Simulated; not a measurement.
# TaC (Fm-3m) under uniaxial strain along [110], part 3 of 3

Wanted: the shifts of the zone-centre modes of TaC (Fm-3m) with strain.

DFT PBEsol, scalar-relativistic, plane waves, PAW; PAW set soft_1.

So far, highest optical mode at the zone centre (no LO-TO term) (cm⁻¹): step 4 (modes at rest) 565; step 6 (strain 4 %) 580.

The database entry behind the starting cell differs from later determinations by our own check (0.1 to 0.3 % short, probably kX units), so it need not match the best structure at ambient conditions.

## 7. Relaxation of a member: uniaxial strain of -4 % along [110] (continued)

Step by step:

| step | energy less that of the first step (eV) | largest force component (eV/Å) | pressure (GPa) | volume (Å³) |
| --- | --- | --- | --- | --- |
| 1 | 0.0000 | 0.0000 | 9.77 | 21.32 |
| 2 | -0.0005 | 0.0000 | 6.48 | 21.50 |
| 3 | -0.0009 | 0.0000 | 7.66 | 21.43 |
| 4 | -0.0009 | 0.0000 | 7.69 | 21.43 |
| 5* | -0.0011 | 0.0000 | 7.70 | 21.43 |
| 6 | -0.0011 | 0.0000 | 7.69 | 21.43 |
| 7* | -0.0011 | 0.0000 | 7.69 | 21.43 |

Relaxation steps marked * repeat the geometry before them on a plane-wave basis chosen anew for their cell, so energy and pressure can jump there.

Forces are held to the 8 operations that the run works with; a distortion that breaks them can't arise in this run.

| conventional cell, symmetrised | before | after | change |
| --- | --- | --- | --- |
| a (Å) | 3.014 | 3.014 | +0.0 % |
| b (Å) | 3.179 | 3.194 | +0.5 % |
| c (Å) | 4.449 | 4.453 | +0.1 % |
| volume (Å³/atom) | 10.66 | 10.72 | +0.5 % |

Final coordinates:

```
C Ta
1.0
    -0.06388    2.19485    2.22628
     2.19485   -0.06388    2.22628
     2.13097    2.13097    0.00000
C Ta
1 1
Direct
  0.50000 0.50000 0.50000
  0.00000 0.00000 0.00000
```

This step gave:

- pressure: 7.691 GPa
- volume per atom: 10.72 Å³

The forces vanish by symmetry.

## 8. Modes of this member: uniaxial strain of -4 % along [110]

The zone-centre modes follow for uniaxial strain of -4 % along [110].

The input, input.yaml:

```yaml
crystal:
  lattice:
    - [-0.0638759492, 2.1948469069, 2.226281328]
    - [2.1948469069, -0.0638759492, 2.226281328]
    - [2.1309709578, 2.1309709578, 0.0]
  atoms:
    - { symbol: C, position: [0.5, 0.5, 0.5] }
    - { symbol: Ta, position: [0.0, 0.0, 0.0] }
kpoints:
  mp_grid: { grid: [16, 16, 16] }
hamiltonian:
  xc: pbesol
  pseudopotentials: { kind: paw, paw: { folder: soft_1 }, xc_functional: pbe }
scf:
  occupations: { method: methfessel_paxton, width: 0.2 }
output:
  eigenvalues: true
phonons:
  method: dfpt
```

Launch:

```console
dft run input.yaml --threads 4 --pin off --max-ram 10240MiB --backend cpu --events-out ev --progress --plain --runs-dir out
```

Numbers of over 12 decimals in the logs are rounded to 6 here.

Output:

```text
[...]
Crystal: 2 atoms, lattice volume = 21.431 Å³
Basis set: ecut = 420 eV, 411 PW (Γ), exchange–correlation on 48×48×48 points (8 copies of the dense FFT grid, shifted against one another)
Bands: 13, of which v1, the nominal top of the filled ones, is band 9 counted from 1 (8 counted from 0)
Symmetry: 8 space group operations
k-points: 1098 of 4096 (irreducible under 4 space group operations)
[...]
k-point 2: bands = [... 5 lower, 17.6285, 17.6615, 17.9787, 19.3890, 19.6906, 20.8185, 23.3646, 23.5556, ... 4 higher]
  k-point 1097: bands = [... 5 lower, 15.6764, 15.7065, 18.4335, 19.1170, 23.2172, 24.7542, 24.7565, 27.5240, ... 4 higher]
[...]
ASR residual: 7.050e-5 → 0.000e0 eV/Å²; symmetrization residual: 7.574e-7 eV/Å²
  ASR residual per site (eV/Å²): 7.05e-5 4.24e-5
  Γ frequencies (cm⁻¹): 0.00 0.00 0.00 547.99 596.88 606.59
[...]
[key lines of the parts left out:]
SCF converged after 8 iterations
Free energy (F): -10055.399504 eV
Fermi energy:    20.429091 eV
```

It took 82 s on 4 threads of Intel Xeon at 2.50GHz (Skylake/Cascade Lake), shared host; peak memory 1.2 GiB; 4.4 min of CPU time.

This step gave:

```
sum-rule residual before enforcement                    : 7.05e-5 eV/Å²
highest optical mode at the zone centre (no LO-TO term) : 606.6 cm⁻¹
lowest optical zone-centre mode                         : 548.0 cm⁻¹
```

Patterns of degenerate modes are one choice out of their space. The modes at Γ (shares of kinetic energy by element, %):

| mode | frequency (cm⁻¹) | symmetry | C % | Ta % |
| --- | --- | --- | --- | --- |
| 1 | 0.0 | acoustic | 6 | 94 |
| 2 | 0.0 | acoustic | 6 | 94 |
| 3 | 0.0 | acoustic | 6 | 94 |
| 4 | 548.0 | B1u | 94 | 6 |
| 5 | 596.9 | B2u | 94 | 6 |
| 6 | 606.6 | B3u | 94 | 6 |

The lowest optical mode is real, 548 cm⁻¹, and the highest lies at 606.6 cm⁻¹.

For the highest optical mode at the zone centre (no LO-TO term), step 4 gave 565 cm⁻¹; this run, with strain -4 %, gives 607 cm⁻¹ (+7 %).

## 9. The series together

The members are set side by side, also those not shown above.

Stress is positive in compression; energies are extrapolated to zero smearing, and E0 is that at rest; the edges not held and the atoms are relaxed in each cell; all runs use 16×16×16 k points and Methfessel-Paxton smearing of 0.2 eV. State of the crystal along the series:

| strain (%) | stress along the axis (GPa) | free strain along [-110] (%) | free strain along [001] (%) | E - E0 (meV/atom) |
| --- | --- | --- | --- | --- |
| -4 | 23.07 | 1.755 | 0.2937 | 31.73 |
| -3 | 17.17 | 1.276 | 0.2233 | 17.7 |
| -2 | 11.36 | 0.8233 | 0.1499 | 7.79 |
| -1 | 5.614 | 0.3997 | 0.0755 | 1.923 |
| 0 | 1.03e-4 | 0 | 0 | 0 |
| 1 | -5.406 | -0.3834 | -0.07658 | 1.858 |
| 2 | -10.48 | -0.758 | -0.1592 | 7.311 |
| 3 | -15.1 | -1.128 | -0.257 | 16.06 |
| 4 | -19.26 | -1.489 | -0.3767 | 27.73 |

Optical modes are counted from below at rest and tracked from member to member by their patterns, and modes that stay within 0.3 cm⁻¹ of each other stand once; labels, where given, are those at rest; the edges not held and the atoms are relaxed in each cell; all runs use 16×16×16 k points and Methfessel-Paxton smearing of 0.2 eV. Optical modes along the series:

| strain (%) | optical mode 1 T1u, moving along [110] (cm⁻¹) | optical mode 2 T1u, moving along [-110] (cm⁻¹) | optical mode 3 T1u, moving along [001] (cm⁻¹) |
| --- | --- | --- | --- |
| -4 | 606.6 | 596.9 | 548 |
| -3 | 598.2 | 589 | 552.2 |
| -2 | 588.2 | 581.4 | 556.6 |
| -1 | 577.1 | 573.4 | 560.8 |
| 0 | 564.9 | 564.9 | 564.9 |
| 1 | 551.5 | 556 | 568.8 |
| 2 | 537.3 | 547 | 572.5 |
| 3 | 523.2 | 537.9 | 576.2 |
| 4 | 509.4 | 528.6 | 579.8 |

Value and slope at zero strain of a cubic (a lower polynomial where under five rows exist) through the rows within 2 % of rest. Slopes at rest:

| mode | frequency (cm⁻¹) | shift per percent of strain (cm⁻¹) | shift per GPa of compressive stress (cm⁻¹) |
| --- | --- | --- | --- |
| optical mode 1 T1u, moving along [110] | 564.9 | -12.84 | 2.32 |
| optical mode 2 T1u, moving along [-110] | 564.9 | -8.72 | 1.58 |
| optical mode 3 T1u, moving along [001] | 564.9 | 3.97 | -0.72 |

## 10. Summary of results

```yaml
members: 9
highest_optical_mode_at_the_zone_centre_no_lo_to_term_at_rest: 564.9 cm⁻¹
young_s_modulus_along_110: 553 GPa
optical_mode_1_t1u_moving_along_110_shift_per_percent: -12.84 cm⁻¹
optical_mode_2_t1u_moving_along_minus_110_shift_per_percent: -8.72 cm⁻¹
optical_mode_3_t1u_moving_along_001_shift_per_percent: 3.97 cm⁻¹
```

**Reading.** The stress changes by 5.53 GPa for each percent, a Young’s modulus of 553 GPa along [110]. For each percent the free edges respond with -0.39 % along [-110] and -0.08 % along [001]. The strain lowers the symmetry: the level at 564.9 cm⁻¹ splits, into 606.6, 596.9 and 548.0 cm⁻¹ at -4 %. The fastest shift in the table of slopes is -12.8 cm⁻¹ for each percent (optical mode 1 T1u, moving along [110]), or 2.3 cm⁻¹ for each GPa of compressive stress. For small strain, the measured shift of a line that Raman or infrared light can see, divided by its slope, estimates the stress, if the state of stress is of this kind. These are harmonic frequencies at zero temperature: anharmonic shifts, linewidths and thermal expansion are left out. Spin-orbit coupling is left out, which can matter for the heavy elements here. With no gap, or one that is small against the smearing, the frequencies hang on the k mesh and the smearing, most of all near Kohn anomalies. The runs are without spin polarisation, although the cell has an odd electron count. The PAW files were made for PBE; the program adapts parts of them to the functional of the run, but their partial waves stay those of PBE, an approximation that was not tested in this session. Only the zone centre was solved, so an instability at another wavevector cannot show here.

[Logs are printed without paths, hosts, clocks, repeated set-up lines and the standing remarks that a program may print on its own settings, such as how far it seeks lower states.]

[Hosts, paths, dates, database ids (printed as entryN), source tags and the programs' standing remarks are cut or masked in the printed files.]
